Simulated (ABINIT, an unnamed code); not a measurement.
# TePb (Fm-3m): response to strain, field and displacements, part 3 of 3

How stiff is TePb (Fm-3m), and how do its ions respond?

ABINIT 10.8.3; DFT LDA, scalar-relativistic, plane waves, JTH PAW pseudopotentials.

So far. Step 5 (Zone-centre response): The acoustic modes at Γ come out as far as 5.7 cm⁻¹ from zero, where they should vanish, a small numerical error; the Born charges miss their sum rule by 0.027 e, which is fair. Step 6 (Modes with the sum rule): The rule also moves an optical mode by 0.4 cm⁻¹.

## Step 8: Finite strains in the unnamed code

Finite strains of the cell give the same constants by another road.

This step: DFT LDA, scalar-relativistic, plane waves, PAW (unnamed code).

input.yaml

```yaml
crystal:
  lattice:
    - [-3.1899771396, 0.0, 3.1899771396]
    - [0.0, 3.1899771396, 3.1899771396]
    - [-3.1899771396, 3.1899771396, 0.0]
  atoms:
    - { symbol: Te, position: [0.5, 0.5, 0.5] }
    - { symbol: Pb, position: [0.0, 0.0, 0.0] }
kpoints:
  mp_grid: { grid: [8, 8, 8] }
hamiltonian:
  xc: lda
scf:
  occupations: { method: fixed }
output:
  forces: true
  stress: true
  eigenvalues: true
elastic:
  mode: relaxed_ion
```

Command:

```bash
dft run input.yaml --threads 4 --pin off --max-ram 8192MiB --backend cpu --events-out ev --progress --plain --runs-dir out
```

Numbers of over 12 decimals in the logs are rounded to 6 here.

Log:

```text
Engine: dft, aarch64-unknown-linux-gnu
Pseudopotentials: kind: paw
Pseudopotential: Te, paw, valence charge 16, recommended cutoff 420 eV (normal), Te.paw
Pseudopotential: Pb, paw, valence charge 14, recommended cutoff 420 eV (normal), Pb.paw
Functional definition: SPW92
  exchange = slater_x
  correlation = pw_c
Crystal: 2 atoms, lattice volume = 64.922 Å³
Basis set: ecut = 420 eV, 1243 PW (Γ)
Bands: 19, of which v1, the nominal top of the filled ones, is band 15 counted from 1 (14 counted from 0)
Symmetry: 48 space group operations
Space group: Fm-3m (ITA 225), of the structure as read, at distance tolerance 4.0e-5 Å
k-points: 29 of 512
Non-local potential: Te, projectors of the file, l = 0: 2, l = 1: 2, l = 2: 2, l = 3: 2
Non-local potential: Pb, projectors of the file, l = 0: 2, l = 1: 2, l = 2: 2, l = 3: 2
PAW form: soft (Blöchl's): semilocal exchange-correlation on the pseudo side does not see the compensation charge
PAW frozen core: Te, regenerated for the run's functional, and the local potential with it (the file was generated under x = pbe(κ = 0.804, μ = 0.219515), c = pbe(β = 0.066725))
PAW frozen core: Pb, regenerated for the run's functional, and the local potential with it (the file was generated under x = pbe(κ = 0.804, μ = 0.219515), c = pbe(β = 0.066725))
PAW one-centre angular grid: Te, 590 points (default); XC on 64 Gauss nodes
PAW one-centre angular grid: Pb, 590 points (default); XC on 64 Gauss nodes
Initial density: superposition of atomic densities (neutral atoms: chi_scale 0, normalization atom), corrected by the library's trained network
Initial wavefunctions: pseudopotential atomic-orbital guess
Functional: x = slater, c = lda
SCF iter   1: F=—  HF=-18430.273755 eV  |F-HF|=—  |Δ(HF+E_count)|=         —  Δρ=4.38e-3  dr2=6.58e-3  ethr=1.77e-3  ⟨swp⟩=5.0  Hψ=2315  notcnv=0  defer=48
preconditioner: auto → none  [insulator: Δε(μ)=0.560 eV  Ē_g=14.741 eV  n_scr=14 (ndim 8)  ℏωp=20.6 eV  f_vac=0.011  ε∞_Penn≈3.0]
SCF iter   2: F=—  HF=-18430.269234 eV  |F-HF|=—  |Δ(HF+E_count)|=   4.52e-3  Δρ=1.83e-3  dr2=9.92e-4  ethr=2.19e-5  ⟨swp⟩=2.1  Hψ=1135  notcnv=0  defer=49
SCF iter   3: F=—  HF=-18430.269097 eV  |F-HF|=—  |Δ(HF+E_count)|=   1.37e-4  Δρ=4.10e-4  dr2=2.31e-4  ethr=3.31e-6  ⟨swp⟩=2.0  Hψ=908  notcnv=0  defer=49
SCF iter   4: F=—  HF=-18430.269025 eV  |F-HF|=—  |Δ(HF+E_count)|=   7.26e-5  Δρ=1.39e-4  dr2=8.52e-6  ethr=7.70e-7  ⟨swp⟩=3.0  Hψ=887  notcnv=0  defer=48
SCF iter   5: F=—  HF=-18430.269022 eV  |F-HF|=—  |Δ(HF+E_count)|=   3.08e-6  Δρ=2.97e-5  dr2=5.12e-7  ethr=2.84e-8  ⟨swp⟩=2.0  Hψ=986  notcnv=0  defer=17
SCF iter   6: F=—  HF=-18430.269022 eV  |F-HF|=—  |Δ(HF+E_count)|=   9.42e-8  Δρ=5.40e-6  dr2=1.33e-8  ethr=1.71e-9  ⟨swp⟩=2.0  Hψ=986  notcnv=0  defer=7
SCF iter   7: F=—  HF=-18430.269022 eV  |F-HF|=—  |Δ(HF+E_count)|=  1.64e-10  Δρ=6.72e-7  dr2=3.34e-10  ethr=4.45e-11  ⟨swp⟩=2.1  Hψ=766  notcnv=0  defer=7
SCF iter   8: F=—  HF=-18430.269022 eV  |F-HF|=—  |Δ(HF+E_count)|=  1.16e-10  Δρ=1.47e-7  dr2=1.33e-11  ethr=1.11e-12  ⟨swp⟩=2.0  Hψ=986  notcnv=0  defer=7
SCF iter   9: F=—  HF=-18430.269022 eV  |F-HF|=—  |Δ(HF+E_count)|=  3.64e-12  Δρ=1.46e-8  dr2=1.26e-13  ethr=4.43e-14 (applied; sched 1.00e-12)  ⟨swp⟩=3.0  Hψ=1001  notcnv=0  defer=7
SCF iter  10: F=-18430.269022 eV  HF=-18430.269022 eV  |F-HF|=3.64e-12  |Δ(HF+E_count)|=  3.64e-12  Δρ=1.97e-9  dr2=2.68e-15  ethr=1.00e-12  ⟨swp⟩=6.7  Hψ=2679  notcnv=0
SCF 1 converged in 10 iterations: F = -18430.269022 eV  dr2 = 2.68e-15
  greatest PAW one-centre occupation: 0.999 electrons in one spin orbital (limit 2), on the Te atom at site 0 (counted from 0), in its partial waves of l = 2
Crystal: 2 atoms, lattice volume = 64.662 Å³
Symmetry: 16 space group operations
k-points: 59 of 512
Initial density: handed on by an earlier stage of this run
Initial wavefunctions: those handed on with the density
[...]
preconditioner: auto → none  [insulator: Δε(μ)=0.560 eV  Ē_g=14.775 eV  n_scr=14 (ndim 8)  ℏωp=20.7 eV  f_vac=0.009  ε∞_Penn≈3.0]
[...]
SCF 2 converged in 7 iterations: F = -18430.268553 eV  dr2 = 6.09e-14
Crystal: 2 atoms, lattice volume = 65.182 Å³
[...]
preconditioner: auto → none  [insulator: Δε(μ)=0.577 eV  Ē_g=14.748 eV  n_scr=14 (ndim 8)  ℏωp=20.6 eV  f_vac=0.009  ε∞_Penn≈2.9]
[...]
SCF 3 converged in 6 iterations: F = -18430.268598 eV  dr2 = 4.54e-15
Crystal: 2 atoms, lattice volume = 65.052 Å³
[...]
preconditioner: auto → none  [insulator: Δε(μ)=0.574 eV  Ē_g=14.755 eV  n_scr=14 (ndim 8)  ℏωp=20.6 eV  f_vac=0.009  ε∞_Penn≈2.9]
[...]
SCF 4 converged in 3 iterations: F = -18430.268919 eV  dr2 = 4.95e-14
Crystal: 2 atoms, lattice volume = 64.792 Å³
[...]
preconditioner: auto → none  [insulator: Δε(μ)=0.565 eV  Ē_g=14.769 eV  n_scr=14 (ndim 8)  ℏωp=20.6 eV  f_vac=0.009  ε∞_Penn≈3.0]
[...]
SCF 5 converged in 4 iterations: F = -18430.268905 eV  dr2 = 4.08e-14
Symmetry: 8 space group operations
k-points: 95 of 512
[...]
preconditioner: auto → none  [insulator: Δε(μ)=0.549 eV  Ē_g=14.761 eV  n_scr=14 (ndim 8)  ℏωp=20.6 eV  f_vac=0.009  ε∞_Penn≈2.9]
[...]
SCF 6 converged in 7 iterations: F = -18430.268970 eV  dr2 = 1.12e-14
[...]
SCF iter   2: F=—  HF=-18430.268970 eV  |F-HF|=—  |Δ(HF+E_count)|=   6.18e-7  Δρ=1.65e-5  dr2=3.66e-9  ethr=4.88e-11  ⟨swp⟩=1.0  Hψ=1805  notcnv=0  defer=96
SCF iter   3: F=—  HF=-18430.268970 eV  |F-HF|=—  |Δ(HF+E_count)|=   2.06e-7  Δρ=7.63e-8  dr2=9.35e-12  ethr=1.22e-11  ⟨swp⟩=1.0  Hψ=1805  notcnv=0  defer=96
SCF iter   4: F=—  HF=-18430.268970 eV  |F-HF|=—  |Δ(HF+E_count)|=    0.00e0  Δρ=1.12e-8  dr2=1.34e-13  ethr=3.12e-14 (applied; sched 1.00e-12)  ⟨swp⟩=2.6  Hψ=3164  notcnv=0  defer=96
SCF iter   5: F=-18430.268970 eV  HF=-18430.268970 eV  |F-HF|=7.28e-12  |Δ(HF+E_count)|=  3.64e-12  Δρ=3.33e-9  dr2=5.61e-15  ethr=1.00e-12  ⟨swp⟩=4.8  Hψ=6196  notcnv=0
SCF 7 converged in 5 iterations: F = -18430.268970 eV  dr2 = 5.61e-15
SCF iter   1: F=—  HF=-18430.269010 eV  |F-HF|=—  |Δ(HF+E_count)|=         —  Δρ=2.25e-7  dr2=4.46e-12  ethr=1.00e-12  ⟨swp⟩=6.7  Hψ=10470  notcnv=0  defer=100
preconditioner: auto → none  [insulator: Δε(μ)=0.559 eV  Ē_g=14.762 eV  n_scr=14 (ndim 8)  ℏωp=20.6 eV  f_vac=0.009  ε∞_Penn≈2.9]
SCF iter   2: F=—  HF=-18430.269010 eV  |F-HF|=—  |Δ(HF+E_count)|=  1.82e-11  Δρ=1.07e-7  dr2=9.28e-13  ethr=1.49e-14 (applied; sched 1.00e-12)  ⟨swp⟩=2.1  Hψ=3908  notcnv=0  defer=100
SCF iter   3: F=-18430.269010 eV  HF=-18430.269010 eV  |F-HF|=7.28e-12  |Δ(HF+E_count)|=  7.28e-12  Δρ=1.78e-8  dr2=4.41e-14  ethr=1.00e-12  ⟨swp⟩=3.1  Hψ=7602  notcnv=0
SCF 8 converged in 3 iterations: F = -18430.269010 eV  dr2 = 4.41e-14
SCF iter   1: F=—  HF=-18430.269010 eV  |F-HF|=—  |Δ(HF+E_count)|=         —  Δρ=2.24e-7  dr2=4.39e-12  ethr=1.00e-12  ⟨swp⟩=7.0  Hψ=11211  notcnv=0  defer=107
SCF iter   2: F=—  HF=-18430.269010 eV  |F-HF|=—  |Δ(HF+E_count)|=    0.00e0  Δρ=1.07e-7  dr2=9.30e-13  ethr=1.46e-14 (applied; sched 1.00e-12)  ⟨swp⟩=2.1  Hψ=3929  notcnv=0  defer=107
SCF iter   3: F=-18430.269010 eV  HF=-18430.269010 eV  |F-HF|=7.28e-12  |Δ(HF+E_count)|=  7.28e-12  Δρ=1.70e-8  dr2=4.29e-14  ethr=1.00e-12  ⟨swp⟩=3.1  Hψ=7540  notcnv=0
SCF 9 converged in 3 iterations: F = -18430.269010 eV  dr2 = 4.29e-14
SCF converged after 10 iterations
Free energy (F): -18430.269022 eV
Harris-Foulkes:  -18430.269022 eV  (|F-HF|=3.64e-12)
Internal energy: -18430.269022 eV  (E = F + TS)
E sigma→0 (E₀):  -18430.269022 eV
Fermi energy:    8.973994 eV
--- Per-component energies (eV) ---
  E_band       = -310.205709
  E_kinetic    = 471.048393
  E_local      = -2338.781053  (includes V_loc(G=0)·N_el)
  E_nonlocal   = 49.440441
  E_hartree    = 1232.309020
  E_xc         = -343.921567
  E_vxc        = -239.489021  (∫ρ·V_xc dr)
  E_paw        = -14611.357551  (= ΣΔE_a)
  E_vpaw       = -717.042339  (= ΣTr[D̂ρ^β])
  E_aug_tail   = -0.000169  (compensation charges beyond the density's cutoff)
  E_ewald      = -2889.607485
  E_core_change = 0.600948  (= ΣΔE_core)
  E_smearing   = -0.000000  (= −TS)
  E_closure    = -0.000000  (closes the sum)
  Σ components = -18430.269022   (vs F -18430.269022, Δ=0.00e0)
--- Forces (eV/Å), atoms counted from 1 ---
  atom   1  Te    -0.00000000    -0.00000000     0.00000000
  atom   2  Pb     0.00000000     0.00000000    -0.00000000
  max |Σ_I F_I| component: 3.16e-29 eV/Å
--- Stress (GPa, compression-positive) ---
        0.008703       0.000000      -0.000000
        0.000000       0.008703      -0.000000
       -0.000000      -0.000000       0.008703
  P = ⅓ Tr σ = 0.0087 GPa (0.087 kbar)
--- Band table (eV; the first three rows and the last of 29) ---
  k-point 0: bands = [... 11 lower, 3.3383, 7.4985, 7.4985, 7.4985, 13.0160, 13.0160, 13.0160, 14.7429]
  k-point 1: bands = [... 11 lower, 2.8586, 7.5417, 7.5417, 7.7727, 12.2143, 12.4033, 12.4033, 14.5268]
  k-point 2: bands = [... 11 lower, 1.8020, 7.6762, 7.6762, 8.2598, 11.0028, 11.3405, 11.3405, 14.8382]
  k-point 28: bands = [... 11 lower, 0.7652, 4.9217, 4.9217, 8.5798, 10.5335, 14.1703, 14.1703, 15.8696]
--- Elastic constants: 2 strain directions × 4 members + reference (group order 48) ---
  dense FFT box of the reference and of every strained cell: 32×32×32
  strains applied: 11, 23; error gains: componentwise 1.00 (the most a stress slope's error grows in a printed constant), spectral 1.73 (1 for all six strains in a standard setting)
  C = ∂σ_k/∂η_j (tension-positive GPa; Voigt order 11 22 33 23 13 12):
       137.028      4.810      4.810     -0.000      0.000     -0.000
         4.810    137.028      4.810      0.000      0.000     -0.000
         4.810      4.810    137.028     -0.000      0.000     -0.000
        -0.000      0.000      0.000     15.765     -0.000     -0.000
        -0.000      0.000      0.000      0.000     15.765     -0.000
         0.000     -0.000      0.000     -0.000      0.000     15.765
  reference stress σ⁰ (GPa):     -0.009     -0.009     -0.009      0.000      0.000     -0.000
  C* (energy form; C + prestress term) asymmetry max|C*_kj − C*_jk| = 3.553e-15 GPa — a small one proves nothing (zero by symmetry where the batch's group is 432, −43m or m−3m); a large one is finite-difference/SCF noise where every solve meets its electron count
  moduli (Voigt/Reuss/Hill, GPa): K = 48.88/48.88/48.88   G = 35.90/22.67/29.29   E = 73.24   ν = 0.250
  mechanically stable: yes (min eigenvalue of sym C = 15.77 GPa)
  strain η (Voigt 11):  stress-route row diagonal C_11 = 137.03 GPa, energy-path curvature d²(F+E_count+ΔE)/dδ²/Ω₀ = 137.02 GPa
    cells at ±δ against ±2δ: C11 137.04 and 137.06 GPa, apart by 0.02 % of the column's largest entry
         δ    σ_11 (GPa)             F (eV)   n_scf  n_hpsi   n_pw
    -4.000e-3      -0.5711      -18430.2685535       7   21130   1283   relax 0 steps, max|allowed force component| 1.26e-29 eV/Å
    -2.000e-3      -0.2863      -18430.2689046       4   14950   1287   relax 0 steps, max|allowed force component| 4.34e-30 eV/Å
     2.000e-3       0.2618      -18430.2689188       3   14142   1287   relax 0 steps, max|allowed force component| 3.49e-29 eV/Å
     4.000e-3       0.5254      -18430.2685975       6   16645   1293   relax 0 steps, max|allowed force component| 3.67e-29 eV/Å
  strain η (Voigt 23):  stress-route row diagonal C_44 = 15.77 GPa, energy-path curvature d²(F+E_count+ΔE)/dδ²/Ω₀ = 15.77 GPa
    cells at ±δ against ±2δ: C44 15.76 and 15.76 GPa, apart by 0.01 % of the column's largest entry
         δ    σ_23 (GPa)             F (eV)   n_scf  n_hpsi   n_pw
    -4.000e-3      -0.0631      -18430.2689701       7   30558   1286   relax 0 steps, max|allowed force component| 8.20e-29 eV/Å
    -2.000e-3      -0.0315      -18430.2690103       3   24408   1285   relax 0 steps, max|allowed force component| 0.00e0 eV/Å
     2.000e-3       0.0315      -18430.2690103       3   23714   1285   relax 0 steps, max|allowed force component| 3.16e-30 eV/Å
     4.000e-3       0.0631      -18430.2689701       5   24076   1286   relax 0 steps, max|allowed force component| 1.44e-29 eV/Å
```

The job ended after 11 s (4 threads of Arm Neoverse V1, shared host; peak memory 0.43 GiB).

Numbers from this step:

```yaml
pressure: 0.008703 GPa
gap_on_the_k_mesh: 0.5695 eV
```

The Voigt bulk modulus by finite strains is 48.88 GPa.

## Step 9: The two compared

The two runs side by side. Further quantities:

| quantity | ABINIT | unnamed code |
| --- | --- | --- |
| C11 (GPa) | 137.8 | 137 |
| C12 (GPa) | 4.07 | 4.81 |
| C13 (GPa) | 4.07 | 4.81 |
| C22 (GPa) | 137.8 | 137 |
| C23 (GPa) | 4.07 | 4.81 |
| C33 (GPa) | 137.8 | 137 |
| C44 (GPa) | 16.02 | 15.77 |
| C55 (GPa) | 16.02 | 15.77 |
| C66 (GPa) | 16.02 | 15.77 |

## Step 10: Summary of results

| Item | Value |
| --- | --- |
| space group after relaxation | Fm-3m |
| volume per atom | 32.5 Å³ |
| highest optical zone-centre mode (no LO-TO term) | 46.6 cm⁻¹ |
| highest mode moved by the LO-TO term | 112.1 cm⁻¹ |
| mean high-frequency dielectric constant | 33.4 |
| largest Born charge in size (third of the trace) | 6.03 e |
| mean static dielectric constant | 193.6 |
| C11, C33, C44, C12 (relaxed ions) | 137.8, 137.8, 16.02, 4.07 GPa |
| imaginary optical modes at the zone centre (no q mesh in this session) | none |

**Reading.** TePb (Fm-3m) has a bulk modulus of 48.64 GPa (Voigt mean, relaxed ions). With an inversion centre the piezoelectric tensor vanishes by symmetry. At the LDA level the optical modes of TePb (Fm-3m) at the zone centre (no LO-TO term) lie at 47 cm⁻¹. Along the directions run, the highest mode that the macroscopic field moves lies at 112 cm⁻¹. Lattice motion raises the mean dielectric constant from 33.45 to 193.6. Clamped and relaxed constants agree within 0.5 GPa. Strain response and finite strains agree within 0.5 % of the largest constant. The Born charge of Pb is 6.031 e against a formal charge of +2: displacements drive charge along the bonds, a mark of mixed ionic and covalent bonding and of large LO-TO splittings. The Lyddane-Sachs-Teller relation holds: (ωLO/ωTO)² is 5.79 and ε₀/ε∞ is 5.79. These are harmonic frequencies at zero temperature: anharmonic shifts and linewidths and thermal expansion are left out. Spin-orbit coupling is left out, which can matter for the heavy elements here.

Calculation against experiment:

| quantity | measured | LDA JTH, ABINIT |
| --- | --- | --- |
| lattice constant a (Å) | 6.4397 | 6.380 (-0.9 %) |
| infrared mode, TO at Gamma (cm⁻¹) | 18 | 47 (+158.9 %) |

Measured values from arxiv:1709.02863 (2017) and arxiv:0808.3152 (2008).

**Verdict.** The lattice constant a is off by -0.9 %: fair agreement. The infrared mode is off by +158.9 %: a clear miss. The grades are ours: good and fair within 0.7 and 1.5 % for the lattice constant a and 3 and 7 % for the infrared mode. Zero-point motion and thermal expansion (measured at up to 125 K) are not in the computed lattice constants and infrared mode.

[Host names and launcher messages were left out of these logs when they were recorded.]

[Logs are printed without paths, hosts, clocks, repeated set-up lines and the standing remarks that a program may print on its own settings, such as how far it seeks lower states.]

[Hosts, paths, dates, database ids (printed as entryN), source tags and the programs' standing remarks are cut or masked in the printed files.]
